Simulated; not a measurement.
# Charge state −1 of V_F (site 2) in K3LuF6 (P2_1/c), part 2 of 2

How does the lattice of K3LuF6 (P2_1/c) respond to V_F (site 2) at charge −1, and which states lie at the filling edge? The model is a cell of 60 host atoms with 1 F taken out.

Plane-wave PAW DFT, PBEsol; relaxation and single points of a defect supercell at fixed charge in a uniform background.

So far: The starting structure; Geometry, PBEsol.

### 3. Levels and charges at this geometry

Level of this step: plane-wave PAW DFT, PBEsol; single point of a charged defect supercell on the structure relaxed with PBEsol.

The relaxed structure is kept and the sampling changed to a 2×2×2 shifted mesh. This run also reports how far each state near the gap is spread.

The sampling is now a 2×2×2 shifted mesh.

The input, qm1.point/input.yaml:

```yaml
crystal:
  checkpoint: "../qm1.relax.run"
  host: checkpoint
total_charge: -1
basis:
  ecutwfc: 420
  xc_grid: 2
hamiltonian:
  xc: pbesol
kpoints:
  mp_grid: { grid: [2, 2, 2], shift: [0.5, 0.5, 0.5] }
scf:
  occupations: { method: fermi_dirac, width: 0.01 }
  max_iter: 80
output:
  forces: true
  eigenvalues: true
  charged_corrections:
    epsilon: [2.05, 2.05, 2.03]
    static_epsilon: [[8.0, 0.0, -3.17], [0.0, 7.7, 0.0], [-3.17, 0.0, 16.17]]
    defect_position: [0.348102, 0.591137, 0.221663]
  eigenstates: { localisation: true }
  populations: true
  band_densities: [{ bands: [v1, v1] }, { bands: [c1, c1] }]
  write_density: true
  write_potential: true
  volumetric_format: npy
checkpoint:
  read: "../qm1.relax.run"
  write: "../qm1.point.run"
  compress: false
  write_wavefunctions: false
  write_every: 100000
```

Command:

```bash
dft run input.yaml --threads 4 --pin off --max-ram 7536MiB --backend cpu --events-out ev --progress --plain --runs-dir out
```

Numbers of over 12 decimals in the logs are rounded to 6 here.

The log of the run:

```text
[...]
crystal.checkpoint: the structure is that of <dir>, a `relax` run, at its step 7: its result, under pbesol at a charge of -1 e; 59 atoms read, 0 with a starting moment; crystal.structure_sha256 for this input is
Lu: projections on atomic orbitals take those of the free atom [Kr 4d10] 4f14 5s2 5p6 5d1 6s2, of charge +0.00 (hamiltonian.pseudopotentials.projection_atoms); the dataset's partial waves leave at most 5.1e-5 of an orbital's norm unspanned inside its sphere
[...]
Crystal: 59 atoms, lattice volume = 1085.110 Å³
Basis set: ecut = 420 eV, 21221 PW (Γ), exchange–correlation on 192×128×150 points (8 copies of the dense FFT grid, shifted against one another)
Bands: 338, of which v1, the nominal top of the filled ones, is band 279 counted from 1 (278 counted from 0)
Symmetry: 1 space group operations
[...]
k-points: 4 of 8 (time reversal used)
[...]
Stability of the state it starts from, as read at its close in the unpolarized treatment: not read negative (Ritz values of 1 − χ₀K, real part plus size of imaginary part, from 1.2 to 1.3, by its mixing steps under no symmetry)
[...]
iter 1 solved again at ethr=6.11e-7 eV; its pass at ethr=3.10e-3 eV (dr2=3.41e-3 eV) is discarded
[...]
SCF iter   7: F=-143059.453534 eV  HF=-143059.453534 eV  |F-HF|=4.75e-8  |Δ(HF+E_count)|=   1.78e-7  Δρ=1.82e-6  dr2=6.31e-8  ethr=1.79e-11  ⟨swp⟩=13.2  Hψ=11324  notcnv=0
SCF 1 converged in 7 iterations: F = -143059.453534 eV  dr2 = 6.31e-8
[...]
SCF converged after 7 iterations
Free energy (F): -143059.453534 eV
[...]
Internal energy: -143059.453534 eV  (E = F + TS)
E sigma→0 (E₀):  -143059.453534 eV
Fermi energy:    8.037460 eV
[...]
--- Forces (eV/Å), atoms counted from 1 ---
  atom   1  K     -0.00646513    -0.00561212    -0.00405560
  atom   2  K     -0.00022775     0.00385704     0.00072350
  [... 2 atoms left out ...]
  atom   5  K      0.00942472     0.01266079     0.00233870
  [... 1 atom left out ...]
  atom   7  K     -0.00795632    -0.00164344    -0.00535416
  [... 5 atoms left out ...]
  atom  13  K     -0.00401480    -0.00811792    -0.00805374
  [... 9 atoms left out ...]
  atom  23  Lu     0.00974928    -0.00641959     0.00600160
  [... 2 atoms left out ...]
  atom  26  F      0.00029867    -0.01342523     0.00207061
  [... 5 atoms left out ...]
  atom  32  F     -0.00690885     0.00361695    -0.01384285
  [... 1 atom left out ...]
  atom  34  F      0.00462949     0.00532047    -0.00042357
  [... 16 atoms left out ...]
  atom  51  F      0.00855809    -0.00512147     0.00422256
  [... 3 atoms left out ...]
  atom  55  F     -0.00229894    -0.00120056    -0.00489980
  [... 1 atom left out ...]
  atom  57  F      0.00127952     0.00503629    -0.00006084
  [... 2 atoms left out ...]
  max |Σ_I F_I| component: 8.37e-5 eV/Å
--- Charged-cell corrections in eV (Makov–Payne, q = -1.000 e, ε = [2.050, 2.050, 2.030] of the electrons, [[8.000, 0.000, -3.170], [0.000, 7.700, 0.000], [-3.170, 0.000, 16.170]] with the ions) ---
[...]
F Makov-Payne    = n/a  (the rows are of the electrons' constant alone; dft place-levels tells what screens the charge)
[...]
--- Band table (eV) ---
[...]
[... further k-points left out ...]
--- Löwdin populations: 59 sites ---
  site symbol       q [e]
     0      K      8.1894
     1      K      8.1615
  [... 2 atoms left out ...]
     4      K      8.3226
  [... 1 atom left out ...]
     6      K      8.3930
  [... 5 atoms left out ...]
    12      K      8.3479
  [... 9 atoms left out ...]
    22     Lu     24.0905
  [... 2 atoms left out ...]
    25      F      7.5880
  [... 5 atoms left out ...]
    31      F      7.5909
  [... 1 atom left out ...]
    33      F      7.5858
  [... 16 atoms left out ...]
    50      F      7.5828
  [... 3 atoms left out ...]
    54      F      7.5876
  [... 1 atom left out ...]
    56      F      7.5891
  [... 2 atoms left out ...]
  spilling = 0.003376 (of n_electrons = 558.000000)
--- Band densities, each state counted as filled ---
  window                                       electrons  max residual (eV)  cut levels
  bands: [v1, v1]                               2.000000             3.0e-9           0
  bands: [c1, c1]                               2.000000             2.8e-4           0
```

Run time: 2.3 min. Hardware: 4 threads of Arm Neoverse V1, shared host; peak memory 5.8 GiB; 8.8 min of CPU time.

Under PBEsol at a 2×2×2 shifted mesh the largest force component on this structure is 0.04 eV/Å.

States next to the filling edge at the first k-point, on the run's own zero (eigenstates.tsv). The participation number counts the atoms that a state is spread over, of 59; bands count from 0.

```
spin  band  energy (eV)  occupation  participation  largest share on  share
both   273        2.284        2.00            6.3              Lu24   0.28
both   274        2.291        2.00            3.6              Lu20   0.47
both   275        2.299        2.00            2.6              Lu20   0.60
both   276        2.357        2.00            1.8              Lu23   0.73
both   277        2.385        2.00            1.8              Lu23   0.74
both   278        7.459        2.00            9.4              Lu23   0.24
both   279        8.563        0.00           46.2               F27   0.03
both   280        9.019        0.00           30.7              Lu23   0.09
both   281        9.506        0.00           18.0              Lu23   0.17
both   282        9.617        0.00           16.7              Lu23   0.19
both   283        9.848        0.00           33.7              Lu23   0.08
```

Under PBEsol at the first k-point of a 2×2×2 shifted mesh, the highest filled state is spread over 9 of 59 atoms, and the lowest empty one, 1.10 eV above it, is spread over 46 of 59 atoms.

Valence electrons by atom (Löwdin), nearest atoms first, with the excess over far atoms of the same element, which can also hold differences between inequivalent host sites (the log counts sites from 0):

```
atom  distance from the centre (Å)  electrons  excess
Lu23                          2.19     24.091   0.268
  K5                          2.65      8.323   0.182
  K7                          2.72      8.393   0.253
 K13                          2.79      8.348   0.207
 F55                          3.19      7.588   0.003
 F32                          3.20      7.591   0.006
 F34                          3.20      7.586   0.001
 F57                          3.26      7.589   0.004
```

Smooth density of the highest filled band in the bc plane at fractional x = 0.348, through the centre, with atoms of K and Lu and F within 0.45 Å of it.

Values in units of 1e-2 Å⁻³, 13 rows by 16 columns, each cell a mean:
```
0.1 0.0 0.0 0.0 0.0 0.0 0.1 0.1 0.1 0.2 1.2 2.5 0.7 0.1 0.0 0.0
0.1 0.1 0.0 0.0 0.0 0.0 0.1 0.1 0.1 0.2 0.4 1.0 0.7 0.3 0.1 0.1
0.0 0.0 0.0 0.0 0.0 0.0 0.0 0.0 0.0 0.0 0.0 1.0 1.1 0.1 0.0 0.0
0.0 0.0 0.0 0.0 0.0 0.0 0.0 0.0 0.0 0.0 0.0 0.2 0.5 0.2 0.1 0.0
0.0 0.0 0.0 0.1 0.1 0.1 0.0 0.1 0.0 0.0 0.1 0.1 0.1 0.1 0.1 0.0
0.0 0.0 0.1 0.0 0.1 0.7 0.3 0.1 0.1 0.1 0.1 0.1 0.1 0.1 0.0 0.0
0.2 0.0 0.1 0.1 0.1 0.2 0.2 0.1 0.3 0.3 0.2 0.2 0.1 0.1 0.0 0.3
0.2 0.0 0.1 0.1 0.1 0.3 0.6 0.9 1.1 1.1 0.8 0.4 0.2 0.1 0.1 0.1
0.0 0.1 0.1 0.0 0.0 0.4 1.5 2.5 3.0 2.9 2.2 1.1 0.3 0.1 0.1 0.1
0.1 0.1 0.1 0.1 0.1 0.5 2.1 4.2 5.5 5.8 5.0 3.3 1.4 0.3 0.1 0.0
0.0 0.1 0.1 0.2 0.3 0.7 1.9 4.2 7.0 8.8 8.3 5.9 3.3 1.4 0.4 0.1
0.1 0.0 0.0 0.1 0.1 0.2 0.5 1.5 3.6 5.6 6.2 5.3 3.3 1.6 0.7 0.3
0.1 0.0 0.2 0.1 0.0 0.0 0.1 0.6 0.2 0.7 3.3 2.3 0.6 0.4 0.2 0.1
```
Columns run along b (9.0 Å), rows up along c (10.8 Å). Atoms in or near the plane, at fractional coordinates: K at (0.17, 0.00), Lu at (0.67, 0.99), F at (0.75, 0.77), F at (0.98, 0.46), F at (0.33, 0.55).

Smooth density of the lowest empty band in the bc plane at fractional x = 0.348, through the centre, with atoms of K and Lu and F within 0.45 Å of it.

Values in units of 1e-2 Å⁻³, 13 rows by 16 columns, each cell a mean:
```
0.0 0.0 0.1 0.1 0.0 0.0 0.0 0.1 0.0 0.1 0.4 0.8 0.2 0.0 0.0 0.0
0.1 0.1 0.1 0.1 0.1 0.1 0.0 0.0 0.0 0.0 0.1 0.2 0.1 0.0 0.0 0.0
0.0 0.1 0.1 0.1 0.1 0.1 0.1 0.0 0.0 0.0 0.0 0.1 0.2 0.0 0.0 0.0
0.1 0.1 0.1 0.1 0.1 0.1 0.1 0.0 0.0 0.0 0.0 0.0 0.1 0.0 0.0 0.0
0.1 0.1 0.1 0.1 0.0 0.1 0.1 0.1 0.1 0.1 0.1 0.1 0.1 0.1 0.1 0.1
0.1 0.1 0.2 0.1 0.2 0.5 0.1 0.1 0.1 0.1 0.1 0.1 0.1 0.1 0.0 0.0
0.3 0.1 0.1 0.1 0.1 0.1 0.0 0.1 0.1 0.1 0.1 0.1 0.1 0.1 0.0 0.4
0.1 0.0 0.1 0.1 0.1 0.1 0.1 0.1 0.1 0.1 0.1 0.1 0.1 0.1 0.1 0.1
0.1 0.1 0.1 0.1 0.1 0.1 0.2 0.3 0.3 0.3 0.2 0.1 0.1 0.1 0.1 0.1
0.1 0.1 0.1 0.1 0.1 0.1 0.3 0.5 0.7 0.7 0.6 0.4 0.2 0.1 0.0 0.0
0.0 0.1 0.1 0.1 0.1 0.1 0.2 0.5 1.0 1.2 1.2 0.8 0.5 0.2 0.1 0.0
0.0 0.0 0.0 0.0 0.1 0.0 0.1 0.2 0.5 0.9 1.1 0.9 0.5 0.3 0.1 0.1
0.0 0.1 0.2 0.1 0.0 0.0 0.1 0.1 0.0 0.1 0.4 0.4 0.2 0.1 0.1 0.0
```
Columns run along b (9.0 Å), rows up along c (10.8 Å). Atoms in or near the plane, at fractional coordinates: K at (0.17, 0.00), Lu at (0.67, 0.99), F at (0.75, 0.77), F at (0.98, 0.46), F at (0.33, 0.55).

Electrostatic potential energy in the bc plane at fractional x = 0.348, through the centre, with atoms of K and Lu and F within 0.45 Å of it. With pseudopotentials it is smooth inside the atoms' cores, unlike the true potential.

Ten even steps from '0' (-36 eV) to '9' (10 eV), each cell a mean:
```
9973003799734872000278889
9997656899998987422478999
9999888999999999877789999
9999999999999999986899999
7789999999887889951279987
3368999999875578983159986
3137899999975457999789986
6457899999987667899999998
8888999789999888999999999
9999997114999999999999999
9999998200699999999999999
4999999854799999999999942
0499999999999999999999930
1499999999999999999999983
8999988899999999999999999
9999887789999999998888999
9999987778999999999888999
9999988888999999999988999
9999999999999999999999999
9999999999999999999999999
9998999999999988899999999
9865689999999865468999999
9731137999878740003799999
9830004899425740000489999
```
Columns run along b (9.0 Å; values clipped at the 3rd and 97th percentile), rows up along c (10.8 Å). Atoms in or near the plane, at fractional coordinates: K at (0.17, 0.00), Lu at (0.67, 0.99), F at (0.75, 0.77), F at (0.98, 0.46), F at (0.33, 0.55).

From the caveats of place-levels on the PBEsol run of this state at a 2×2×2 shifted mesh, each cut to its opening words:

- charge −1: it parts from the run at its places by a charge that spreads by about 1.4 Å along one vector (1.4 Å or more is wide), by its potential at epsilon [2.05, 2.05, [...]
- charge −1: its displacements don't fall off away from the defect: farther atoms stand 0.048 Å off the host's places

### 4. Summary of results

- charge: −1
- total moment: none, the run has no spin polarisation
- energy gained in the first finished relaxation of this state as set up: 0.74 eV, from the randomly displaced start
- largest displacement from the ideal sites: 0.35 Å
- atoms nearest to the centre: Lu 2.19, K 2.65, K 2.72, K 2.79, F 3.19, F 3.20, F 3.20 Å
- correction by place-levels, image charge and alignment (PBEsol): 0.27 eV
- highest filled state at the first k-point: spread over 9 of 59 atoms
- lowest empty state at the first k-point: 1.10 eV above it, spread over 46 of 59 atoms

At charge −1 the cell relaxes by 0.74 eV from its start (a figure that depends in part on that start) in its first finished relaxation; after the last one (PBEsol) atoms stand up to 0.35 Å from the ideal sites; at the first k-point the highest filled state is spread over 9 of 59 atoms and the lowest empty one lies 1.10 eV above it. place-levels (PBEsol) holds charge −1 at 0 μB, and puts (0/−1) at 5.52 eV above the valence top, with a gap of 5.65 eV. The energy fell by 0.736 eV from the randomly displaced start; against the sites as typed, F55 ends farthest off, by 0.35 Å, once the mean shift is taken out. Against a neutral run at the same places, place-levels reads the difference in charge as narrow (1.43 Å where it is widest against the cell, wide from 1.43 Å); the carrier so read can be that of either run. Limits: PBEsol makes the gap too small and tends to spread out bound carriers; spin–orbit coupling, which can matter with heavy atoms, is left out.

[Logs are printed without paths, hosts, clocks, repeated set-up lines and the standing remarks that a program may print on its own settings, such as how far it seeks lower states.]

[Hosts, paths, dates, database ids (printed as entryN), source tags and the programs' standing remarks are cut or masked in the printed files.]

[A defect's name tells the site on which it was built; relaxed atoms can leave that site.]

[For some hosts the program warned that the k-mesh of the response run may be too coarse for force constants and the static dielectric constant; such warnings are not shown here.]
